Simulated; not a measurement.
# Angle-resolved view of monolayer T-PtS2, strain -2 %

Wanted: the bands by layer, the work function or ionisation potential, and valence spectra of monolayer T-PtS2, strain -2 %. Spin–orbit coupling is left out of the bands unless a step names it.

Main program and level: unnamed code; DFT, PBEsol, plane-wave PAW, scalar-relativistic; PAW set soft_1.

**1. The structure**

The cell holds 3 atoms: 2 S and 1 Pt. Cell: a = 3.472 Å, b = 3.472 Å, c = 17.288 Å, α = 90.0°, β = 90.0°, γ = 120.0°. It derives from PtS2. How the cell was made: sheets cut from a layered crystal; 1 sheet; biaxial strain (%): -2. Regions: L1, 1 atom (1 S); L2, 1 atom (1 Pt); L3, 1 atom (1 S). Vacuum lies along c.

Coordinates:

```cif
data_structure
_symmetry_space_group_name_H-M 'P 1'
_symmetry_Int_Tables_number 1
_cell_length_a 3.4723
_cell_length_b 3.4723
_cell_length_c 17.2876
_cell_angle_alpha 90.000
_cell_angle_beta 90.000
_cell_angle_gamma 120.000
_cell_volume 180.51
loop_
_atom_site_label
_atom_site_type_symbol
_atom_site_fract_x
_atom_site_fract_y
_atom_site_fract_z
_atom_site_occupancy
S1 S 0.33333 0.66667 0.56616 1
Pt2 Pt 0.00000 0.00000 0.50000 1
S3 S 0.66667 0.33333 0.43384 1
```

**2. Relaxation**

Levels and vacuum steps follow bond lengths, so the atoms are relaxed first. A dispersion term is on.

input.yaml

```yaml
crystal:
  lattice:
    - [3.472336, 0.0, 0.0]
    - [-1.736168, 3.0071311868, 0.0]
    - [0.0, 0.0, 17.2876152]
  atoms:
    - { symbol: S, position: [0.333333333, 0.666666667, 0.566163412] }
    - { symbol: Pt, position: [0.0, 0.0, 0.5] }
    - { symbol: S, position: [0.666666667, 0.333333333, 0.433836588] }
kpoints:
  mp_grid: { grid: [6, 6, 1] }
scf:
  occupations: { method: fermi_dirac, width: 0.02 }
  n_extra_bands: 8
hamiltonian:
  xc: pbesol
  pseudopotentials: { kind: paw, paw: { folder: soft_1 }, xc_functional: pbe }
  dispersion: d3bj
output:
  forces: true
  write_potential: true
  volumetric_format: []
relax:
  f_tol: 0.03
  max_steps: 45
```

Command:

```bash
$ dft run input.yaml --threads 4 --pin off --max-ram 11264MiB --backend cpu --events-out ev --progress --plain --runs-dir out
```

Numbers of over 12 decimals in the logs are rounded to 6 here.

Output:

```text
scf.n_extra_bands = 8 over 15 filled bands (N_el = 30.0): the run solves 23 bands
Engine: dft, aarch64-unknown-linux-gnu
Pseudopotentials: kind: paw
Pseudopotential: S, paw, valence charge 6, recommended cutoff 420 eV (normal), soft_1/S.paw
Pseudopotential: Pt, paw, valence charge 18, recommended cutoff 420 eV (normal), soft_1/Pt.paw
Functional definition: PBEsol
  exchange = pbesol_x
  correlation = pbesol_c
Crystal: 3 atoms, lattice volume = 180.513 Å³
Basis set: ecut = 420 eV, 3519 PW (Γ), exchange–correlation on 48×48×240 points (8 copies of the dense FFT grid, shifted against one another)
Bands: 23, of which v1, the nominal top of the filled ones, is band 15 counted from 1 (14 counted from 0)
Symmetry: 12 space group operations
Space group: P-3m1 (ITA 164), of the structure as read, at distance tolerance 5.7e-5 Å
k-points: 7 of 36
Non-local potential: S, projectors of the file, l = 0: 2, l = 1: 2, l = 2: 1
Non-local potential: Pt, projectors of the file, l = 0: 3, l = 1: 2, l = 2: 2, l = 3: 1
PAW form: soft (Blöchl's): semilocal exchange-correlation on the pseudo side does not see the compensation charge
PAW frozen core: S, regenerated for the run's functional, and the local potential with it (the file was generated under x = pbe(κ = 0.804, μ = 0.219515), c = pbe(β = 0.066725))
PAW frozen core: Pt, regenerated for the run's functional, and the local potential with it (the file was generated under x = pbe(κ = 0.804, μ = 0.219515), c = pbe(β = 0.066725))
PAW one-centre angular grid: S, 110 points (default); XC on 64 Gauss nodes
PAW one-centre angular grid: Pt, 590 points (default); XC on 64 Gauss nodes
Initial density: superposition of atomic densities (neutral atoms: chi_scale 0, normalization atom)
Initial wavefunctions: pseudopotential atomic-orbital guess
Functional: x = pbesol(κ = 0.804, μ = 0.123457), c = pbesol(β = 0.046)
SCF iter   1: F=—  HF=-14158.202152 eV  |F-HF|=—  |Δ(HF+E_count)|=         —  Δρ=5.61e-2  dr2=6.59e0  ethr=3.10e-3  ⟨swp⟩=10.6  Hψ=1194  notcnv=0
preconditioner: auto → none  [insulator: Δε(μ)=2.133 eV  Ē_g=11.709 eV  σ=0.020 eV  W_gap=1.00  n_scr=10 (ndim 8)  ℏωp=13.0 eV  f_vac=0.663  D(μ)=0.00/eV (n_scr^D=0)  ε∞_Penn≈2.2]
SCF iter   2: F=—  HF=-14158.763378 eV  |F-HF|=—  |Δ(HF+E_count)|=   5.61e-1  Δρ=5.05e-2  dr2=8.86e0  ethr=3.10e-3  ⟨swp⟩=4.6  Hψ=509  notcnv=0  defer=16
SCF iter   3: F=—  HF=-14156.856540 eV  |F-HF|=—  |Δ(HF+E_count)|=    1.91e0  Δρ=1.37e-2  dr2=1.75e-1  ethr=3.10e-3  ⟨swp⟩=4.3  Hψ=444  notcnv=0  defer=14
SCF iter   4: F=—  HF=-14156.824009 eV  |F-HF|=—  |Δ(HF+E_count)|=   3.25e-2  Δρ=3.25e-3  dr2=1.87e-2  ethr=5.83e-4  ⟨swp⟩=2.7  Hψ=325  notcnv=0  defer=17
SCF iter   5: F=—  HF=-14156.819735 eV  |F-HF|=—  |Δ(HF+E_count)|=   4.27e-3  Δρ=6.21e-4  dr2=1.20e-3  ethr=6.23e-5  ⟨swp⟩=2.6  Hψ=250  notcnv=0  defer=17
SCF iter   6: F=—  HF=-14156.819459 eV  |F-HF|=—  |Δ(HF+E_count)|=   2.75e-4  Δρ=8.77e-5  dr2=4.64e-5  ethr=4.01e-6  ⟨swp⟩=2.1  Hψ=255  notcnv=0  defer=17
SCF iter   7: F=-14156.819452 eV  HF=-14156.819453 eV  |F-HF|=6.67e-7  |Δ(HF+E_count)|=   6.79e-6  Δρ=2.36e-5  dr2=1.09e-6  ethr=7.50e-8  ⟨swp⟩=14.0  Hψ=1325  notcnv=0
SCF 1 converged in 7 iterations: F = -14156.819452 eV  dr2 = 1.09e-6
  Residual-converged pass: ⟨swp⟩=1.0  Hψ=189  notcnv=0  max |occ|·‖R‖ = 6.8e-9 eV (tolerance 1.0e-8 eV)  dr2=1.09e-6  dr2_onsite=6.30e-8  max |Δocc| = 0.0e0
  greatest PAW one-centre occupation: 1.000 electrons in one spin orbital (limit 2), on the Pt atom at site 1 (counted from 0), in its partial waves of l = 0
relax step   1: F+E_penalty+E_count = -14156.81945192 eV  Δ(F+E_penalty+E_count) = +0.000e0 eV  max|allowed force component| = 1.623e0 eV/Å  Δτ_max = 0.0000 Å  (7 SCF iters, dr2 threshold 2.25e-5 eV, accepted)
Initial density: handed on by an earlier stage of this run
Initial wavefunctions: those handed on with the density
iter 1 solved again at ethr=1.04e-4 eV; its pass at ethr=3.10e-3 eV (dr2=3.11e-2 eV) is discarded
SCF iter   1: F=—  HF=-14156.996252 eV  |F-HF|=—  |Δ(HF+E_count)|=         —  Δρ=5.64e-3  dr2=3.51e-2  ethr=1.04e-4  ⟨swp⟩=2.0  Hψ=836  notcnv=0  defer=18
preconditioner: auto → none  [insulator: Δε(μ)=2.050 eV  Ē_g=11.528 eV  σ=0.020 eV  W_gap=1.00  n_scr=10 (ndim 8)  ℏωp=13.0 eV  f_vac=0.656  D(μ)=0.00/eV (n_scr^D=0)  ε∞_Penn≈2.3]
SCF iter   2: F=—  HF=-14156.992096 eV  |F-HF|=—  |Δ(HF+E_count)|=   4.16e-3  Δρ=3.61e-3  dr2=2.82e-2  ethr=1.04e-4  ⟨swp⟩=3.0  Hψ=292  notcnv=0  defer=18
SCF iter   3: F=—  HF=-14156.989262 eV  |F-HF|=—  |Δ(HF+E_count)|=   2.83e-3  Δρ=2.21e-3  dr2=1.10e-2  ethr=9.40e-5  ⟨swp⟩=3.3  Hψ=263  notcnv=0  defer=18
SCF iter   4: F=—  HF=-14156.987408 eV  |F-HF|=—  |Δ(HF+E_count)|=   1.85e-3  Δρ=8.67e-4  dr2=1.35e-3  ethr=3.68e-5  ⟨swp⟩=2.0  Hψ=226  notcnv=0  defer=18
SCF iter   5: F=—  HF=-14156.987204 eV  |F-HF|=—  |Δ(HF+E_count)|=   2.04e-4  Δρ=1.74e-4  dr2=4.13e-5  ethr=4.50e-6  ⟨swp⟩=2.4  Hψ=205  notcnv=0  defer=18
SCF iter   6: F=-14156.987192 eV  HF=-14156.987193 eV  |F-HF|=1.12e-6  |Δ(HF+E_count)|=   1.07e-5  Δρ=3.87e-5  dr2=2.12e-6  ethr=1.38e-7  ⟨swp⟩=13.4  Hψ=1311  notcnv=0
SCF 2 converged in 6 iterations: F = -14156.987192 eV  dr2 = 2.12e-6
relax step   2: F+E_penalty+E_count = -14156.98719208 eV  Δ(F+E_penalty+E_count) = -1.677e-1 eV  max|allowed force component| = 1.926e-1 eV/Å  Δτ_max = 0.1217 Å  (6 SCF iters, dr2 threshold 1.00e-4 eV, accepted)
SCF iter   1: F=—  HF=-14156.990011 eV  |F-HF|=—  |Δ(HF+E_count)|=         —  Δρ=6.32e-4  dr2=4.62e-4  ethr=1.55e-5  ⟨swp⟩=4.3  Hψ=515  notcnv=0  defer=18
preconditioner: auto → none  [insulator: Δε(μ)=2.087 eV  Ē_g=11.561 eV  σ=0.020 eV  W_gap=1.00  n_scr=10 (ndim 8)  ℏωp=13.0 eV  f_vac=0.659  D(μ)=0.00/eV (n_scr^D=0)  ε∞_Penn≈2.3]
SCF iter   2: F=—  HF=-14156.989969 eV  |F-HF|=—  |Δ(HF+E_count)|=   4.18e-5  Δρ=3.96e-4  dr2=3.66e-4  ethr=1.54e-6  ⟨swp⟩=2.0  Hψ=271  notcnv=0  defer=18
SCF iter   3: F=—  HF=-14156.989927 eV  |F-HF|=—  |Δ(HF+E_count)|=   4.14e-5  Δρ=2.42e-4  dr2=1.27e-4  ethr=1.22e-6  ⟨swp⟩=2.0  Hψ=194  notcnv=0  defer=18
SCF iter   4: F=—  HF=-14156.989907 eV  |F-HF|=—  |Δ(HF+E_count)|=   2.09e-5  Δρ=1.05e-4  dr2=2.17e-5  ethr=4.25e-7  ⟨swp⟩=1.3  Hψ=161  notcnv=0  defer=18
SCF iter   5: F=-14156.989903 eV  HF=-14156.989903 eV  |F-HF|=2.61e-7  |Δ(HF+E_count)|=   3.28e-6  Δρ=2.17e-5  dr2=5.04e-7  ethr=7.73e-9  ⟨swp⟩=11.6  Hψ=1302  notcnv=0
SCF 3 converged in 5 iterations: F = -14156.989903 eV  dr2 = 5.04e-7
relax step   3: F+E_penalty+E_count = -14156.98990303 eV  Δ(F+E_penalty+E_count) = -2.711e-3 eV  max|allowed force component| = 5.341e-5 eV/Å  Δτ_max = 0.0140 Å  (5 SCF iters, dr2 threshold 2.32e-6 eV, accepted)
iter 1 solved again at ethr=1.69e-9 eV; its pass at ethr=3.10e-3 eV (dr2=5.07e-7 eV) is discarded
SCF iter   1: F=—  HF=-14156.989921 eV  |F-HF|=—  |Δ(HF+E_count)|=         —  Δρ=2.17e-5  dr2=5.06e-7  ethr=1.69e-9  ⟨swp⟩=1.0  Hψ=490  notcnv=0  defer=18
preconditioner: auto → none  [insulator: Δε(μ)=2.085 eV  Ē_g=11.564 eV  σ=0.020 eV  W_gap=1.00  n_scr=10 (ndim 8)  ℏωp=13.0 eV  f_vac=0.659  D(μ)=0.00/eV (n_scr^D=0)  ε∞_Penn≈2.3]
SCF iter   2: F=—  HF=-14156.989903 eV  |F-HF|=—  |Δ(HF+E_count)|=   1.74e-5  Δρ=1.51e-5  dr2=4.79e-7  ethr=1.69e-9  ⟨swp⟩=2.0  Hψ=215  notcnv=0  defer=18
SCF iter   3: F=—  HF=-14156.989903 eV  |F-HF|=—  |Δ(HF+E_count)|=   6.10e-8  Δρ=8.26e-6  dr2=1.02e-7  ethr=1.60e-9  ⟨swp⟩=2.1  Hψ=195  notcnv=0  defer=18
SCF iter   4: F=-14156.989903 eV  HF=-14156.989903 eV  |F-HF|=3.30e-9  |Δ(HF+E_count)|=   1.07e-8  Δρ=3.40e-6  dr2=1.02e-8  ethr=3.33e-10  ⟨swp⟩=10.3  Hψ=987  notcnv=0
SCF 4 converged in 4 iterations: F = -14156.989903 eV  dr2 = 1.02e-8
relax step   4: F+E_penalty+E_count = -14156.98990323 eV  Δ(F+E_penalty+E_count) = -1.951e-7 eV  max|allowed force component| = 1.863e-4 eV/Å  Δτ_max = 0.0000 Å  (4 SCF iters, accepted)
NSCF: frozen V_eff on 7 k-points
the band table was solved once a step of the walk had ended and its energy, with any forces and stress, was formed, with the checks that follow a solve (1286 applications of the Hamiltonian). They found nothing against the state; the energy, forces and stress were not computed again (output.eigenvalues in the input reference)
SCF converged after 4 iterations
Free energy (F): -14156.989903 eV
Harris-Foulkes:  -14156.989903 eV  (|F-HF|=3.30e-9)
Internal energy: -14156.989903 eV  (E = F + TS)
E sigma→0 (E₀):  -14156.989903 eV
Fermi energy:    -0.317664 eV
--- Per-component energies (eV) ---
  E_band       = -662.528181
  E_kinetic    = 807.498269
  E_local      = -17156.253872  (includes V_loc(G=0)·N_el)
  E_nonlocal   = 275.802164
  E_hartree    = 8092.927851
  E_xc         = -406.997215
  E_vxc        = -435.994797  (∫ρ·V_xc dr)
  E_paw        = -10530.195336  (= ΣΔE_a)
  E_vpaw       = -339.440033  (= ΣTr[D̂ρ^β])
  E_aug_tail   = 0.001107  (compensation charges beyond the density's cutoff)
  E_ewald      = 4760.449142
  E_disp       = -0.632942  (pairwise vdW)
  E_core_change = 0.410930  (= ΣΔE_core)
  E_smearing   = -0.000000  (= −TS)
  E_closure    = -0.000000  (closes the sum)
  Σ components = -14156.989903   (vs F -14156.989903, Δ=0.00e0)
--- Forces (eV/Å), atoms counted from 1 ---
  atom   1  S      0.00000000     0.00000000     0.00018631
  atom   2  Pt     0.00000000     0.00000000     0.00000000
  atom   3  S      0.00000000    -0.00000000    -0.00018631
  max |Σ_I F_I| component: 4.63e-18 eV/Å
--- Band table (eV; the first three rows and the last of 7) ---
  k-point 0: bands = [... 11 lower, -2.2683, -2.1929, -1.5328, -1.5328, 2.0326, 2.0326, 4.1735, 4.3958, ... 4 higher]
  k-point 1: bands = [... 11 lower, -3.1661, -1.7551, -1.4534, -1.3629, 0.7549, 1.6606, 4.8336, 5.0754, ... 4 higher]
  k-point 2: bands = [... 11 lower, -3.5982, -2.6320, -2.1246, -1.8258, 0.9538, 1.6185, 4.3640, 6.0620, ... 4 higher]
  k-point 6: bands = [... 11 lower, -3.9330, -3.8612, -2.0450, -2.0450, 0.8537, 0.8537, 5.5635, 7.5774, ... 4 higher]
--- Relaxed structure (4 steps of the walk, 4 accepted, 0 SCFs on fresh bases) ---
  F+E_penalty+E_count = -14156.98990323 eV   max|allowed force component| = 1.863e-4 eV/Å
  atoms:
    - { symbol: S, position: [0.333333, 0.666667, 0.572393] }
    - { symbol: Pt, position: [0, 0, 0.5] }
    - { symbol: S, position: [0.666667, 0.333333, 0.427607] }
```

Wall time 1.9 s (4 threads of Arm Neoverse V1, shared host); peak memory 0.42 GiB; 6.5 s of CPU time.

Relaxation path:

```
step  energy less that of the first step (eV)  largest force component (eV/Å)
   1                                   0.0000                          1.6230
   2                                  -0.1677                          0.1926
   3                                  -0.1705                          0.0001
   4                                  -0.1705                          0.0002
```

Forces are held to the 12 operations that the run works with; a distortion that breaks them can't arise in this run.

The atoms that moved most (Å):

```csv
atom,dx,dy,dz,length
S1,0.000,0.000,0.108,0.108
S3,0.000,0.000,-0.108,0.108
```

Final coordinates:

```xyz
3
Lattice="3.4723 0.0000 0.0000 -1.7362 3.0071 0.0000 0.0000 0.0000 17.2876" Properties=species:S:1:pos:R:3
S     0.0000    2.0048    9.8953
Pt    0.0000    0.0000    8.6438
S     1.7362    1.0024    7.3923
```

A gap read on the k-mesh alone can miss the band edges.

This step gave:

| Quantity | Value |
| --- | --- |
| free energy | -14156.9899 eV |
| Fermi energy | -0.3177 eV |
| symmetry operations | 12 |
| gap on the k-mesh | 2.085 eV |
| ionisation potential, upper face | 6.346 eV |
| upper vacuum level less the lowest empty level (Kohn–Sham affinity) | 4.261 eV |
| ionisation potential, lower face | 6.346 eV |

The relaxation ends 57 meV an atom lower, with a largest force component of 1.9e-4 eV/Å.

**3. Layer-resolved bands, DOS and potential**

The main run: bands along the zone's path, the projected DOS and the planar potential.

input.yaml

```yaml
crystal:
  lattice:
    - [3.4723360002, 0.0, 0.0]
    - [-1.7361680001, 3.0071311866, 0.0]
    - [0.0, 0.0, 17.2876152]
  atoms:
    - { symbol: S, position: [0.3333333333, 0.6666666667, 0.5723930239] }
    - { symbol: Pt, position: [0.0, 0.0, 0.5] }
    - { symbol: S, position: [0.6666666667, 0.3333333333, 0.4276069761] }
kpoints:
  mp_grid: { grid: [12, 12, 1] }
scf:
  occupations: { method: fermi_dirac, width: 0.02 }
  n_extra_bands: 8
hamiltonian:
  xc: pbesol
  pseudopotentials: { kind: paw, paw: { folder: soft_1 }, xc_functional: pbe }
output:
  forces: true
  write_potential: true
  volumetric_format: []
  dos:
    projected: true
    de: 0.05
    e_range: [-30, 12]
    method: { smearing: { sigma: 0.12, scheme: gaussian } }
  eigenstates:
    kpoints:
      - [0.33333333, 0.33333333, 0.0]
      - [0.31666667, 0.31666667, 0.0]
      - [0.3, 0.3, 0.0]
      - [0.28333333, 0.28333333, 0.0]
      - [0.26666667, 0.26666667, 0.0]
      - [0.25, 0.25, 0.0]
      # [... 40 more points ...]
      - [0.36666667, 0.26666667, 0.0]
      - [0.35, 0.3, 0.0]
    e_range: [-8.0, 6.0]
    unfold:
      supercell_matrix: [[1, 0, 0], [0, 1, 0], [0, 0, 1]]
      layers:
        axis: 3
        edges: [0.196227, 0.398684, 0.465293, 0.534707, 0.601315, 0.803772]
```

Output:

```text
[...]
Crystal: 3 atoms, lattice volume = 180.513 Å³
Basis set: ecut = 420 eV, 3519 PW (Γ), exchange–correlation on 48×48×240 points (8 copies of the dense FFT grid, shifted against one another)
Bands: 23, of which v1, the nominal top of the filled ones, is band 15 counted from 1 (14 counted from 0)
Symmetry: 12 space group operations
[...]
k-points: 19 of 144
[...]
SCF iter   1: F=—  HF=-14157.696409 eV  |F-HF|=—  |Δ(HF+E_count)|=         —  Δρ=5.60e-2  dr2=6.64e0  ethr=3.10e-3  ⟨swp⟩=10.2  Hψ=3164  notcnv=0
[...]
SCF iter   9: F=-14156.356671 eV  HF=-14156.356671 eV  |F-HF|=1.07e-8  |Δ(HF+E_count)|=   4.96e-8  Δρ=4.02e-6  dr2=2.15e-8  ethr=3.33e-10  ⟨swp⟩=22.4  Hψ=4197  notcnv=0
SCF 1 converged in 9 iterations: F = -14156.356671 eV  dr2 = 2.15e-8
[...]
NSCF: frozen V_eff on 48 k-points
WARN: The output density's exchange-correlation potential varies sharply where the density is thin. Do not read a vacuum level from v_tot or v_xc, or from such a field of the output density. On a cell that repeats whose density bears no net charge and no dipole along the vacuum's axis use v_es (v_loc + v_h of the components); under efield.dipole_correction with no amplitude use v_es + v_field, which holds any externa [...]
SCF converged after 9 iterations
Free energy (F): -14156.356671 eV
[...]
Internal energy: -14156.356671 eV  (E = F + TS)
E sigma→0 (E₀):  -14156.356671 eV
Fermi energy:    -0.421067 eV
[...]
--- Forces (eV/Å), atoms counted from 1 ---
  atom   1  S      0.00000000    -0.00000000     0.04275565
  atom   2  Pt     0.00000000     0.00000000     0.00000000
  atom   3  S     -0.00000000     0.00000000    -0.04275565
  max |Σ_I F_I| component: 0.00e0 eV/Å
--- Band table (eV; the first three rows and the last of 19) ---
  k-point 0: bands = [... 11 lower, -2.2654, -2.1918, -1.5293, -1.5293, 2.0363, 2.0363, 4.1745, 4.3973, ... 4 higher]
  k-point 1: bands = [... 11 lower, -2.6213, -2.0449, -1.4808, -1.4078, 1.5606, 1.9058, 4.3720, 4.6523, ... 4 higher]
  k-point 2: bands = [... 11 lower, -3.1629, -1.7535, -1.4501, -1.3603, 0.7580, 1.6642, 4.8342, 5.0757, ... 4 higher]
  k-point 18: bands = [... 11 lower, -3.9309, -3.8575, -2.0424, -2.0424, 0.8562, 0.8562, 5.5669, 7.5795, ... 4 higher]
```

Run time: 3.7 s. Hardware: 4 threads; peak memory 0.45 GiB; 14 s of CPU time.

Numbers from this step:

| Item | Value |
| --- | --- |
| free energy | -14156.3567 eV |
| Fermi energy | -0.4211 eV |
| gap on the k-mesh | 1.858 eV |
| zero of energy | valence-band maximum |
| share of occupied states in no projected shell | 0.0105 of the occupied states in the window |
| ionisation potential, upper face | 6.333 eV |
| upper vacuum level less the lowest empty level (Kohn–Sham affinity) | 4.494 eV |
| ionisation potential, lower face | 6.333 eV |
| gap on the path | 1.839 eV |

A(k,E), total over k along the path and E. Zero: valence-band maximum.

Ten even steps from '_' (0.01 eV⁻¹) to '@' (4.06 eV⁻¹), each cell a mean:
```
______________::**==--++**++--==**++::______::--..__::::____
__________________::++******++--____..----::::::----..______
________________________..________________......____________
____________________________________________________________
____________________________________________________________
__________________..--******==--..____..::--==++==..________
__::--------....--==--______--::::------====::..--++==--::__
**==--------**++--..__________..--------..__________::--==**
____________________________________________________________
____________________________________________________________
________..::::::--==--......--==--..________________________
--------::::++####**************##@@%%++::____________::----
------::--==--______::******--______::==++++::__..==++====--
______--==::____..--::______::--::____..--==**%%**--..______
--++**++--------::______________..--------++%%@@@@##****++--
==::________________..==++++::..______..----..__::--....::==
**++::________::****++::..::++**++----::..________..==++****
..::++**##****++..______________::--..::------++++++==::....
____::--====--::__________________::++==------::::::::--..__
##**==----++++++**====--::::--==**++==++==--------------++##
--==------::::--==**##%%%%%%##**==------::____________::==--
________________________________________..------------::____
```
Columns: k along the path (Å⁻¹) from 0 to 2.85; rows upwards: E (eV) from -6.77 to 6.63.

A(k,E), top over k along the path and E. Zero: valence-band maximum.

Values in eV⁻¹, 12 rows by 16 columns, each cell a mean:
```
0.02 0.02 0.01 0.03 0.42 0.52 0.51 0.54 0.50 0.28 0.12 0.07 0.13 0.13 0.11 0.02
0.00 0.00 0.00 0.00 0.01 0.04 0.17 0.09 0.02 0.01 0.02 0.10 0.10 0.02 0.00 0.00
0.00 0.00 0.00 0.00 0.01 0.02 0.08 0.04 0.01 0.01 0.01 0.01 0.02 0.01 0.00 0.00
0.09 0.08 0.07 0.08 0.10 0.11 0.06 0.09 0.10 0.07 0.11 0.14 0.14 0.14 0.12 0.10
0.08 0.08 0.08 0.07 0.04 0.01 0.01 0.01 0.04 0.08 0.04 0.01 0.00 0.01 0.04 0.07
0.01 0.01 0.05 0.08 0.08 0.07 0.03 0.05 0.09 0.04 0.01 0.00 0.00 0.00 0.01 0.01
0.14 0.11 0.12 0.19 0.22 0.24 0.33 0.28 0.22 0.24 0.19 0.10 0.02 0.06 0.14 0.14
0.02 0.10 0.11 0.04 0.06 0.07 0.02 0.05 0.07 0.05 0.09 0.18 0.25 0.16 0.04 0.02
0.08 0.03 0.01 0.01 0.01 0.01 0.01 0.01 0.01 0.02 0.03 0.03 0.03 0.08 0.07 0.08
0.15 0.14 0.11 0.06 0.03 0.01 0.00 0.00 0.01 0.04 0.07 0.08 0.13 0.13 0.15 0.15
0.06 0.06 0.09 0.12 0.11 0.10 0.08 0.09 0.10 0.11 0.08 0.06 0.02 0.02 0.04 0.06
0.02 0.03 0.02 0.02 0.03 0.03 0.03 0.03 0.03 0.03 0.04 0.03 0.03 0.03 0.03 0.02
```
Columns: k along the path (Å⁻¹) from 0 to 2.85; rows upwards: E (eV) from -6.77 to 6.63.

[end of part 1 of 2]

[Logs are printed without paths, hosts, clocks, repeated set-up lines and the standing remarks that a program may print on its own settings, such as how far it seeks lower states.]

[Hosts, paths, dates, database ids (printed as entryN), source tags and the programs' standing remarks are cut or masked in the printed files.]

[Maps of the electrostatic potential energy from the program leave out the sawtooth potential of an applied field or a dipole correction, so their vacuum need not be flat; work functions include it.]
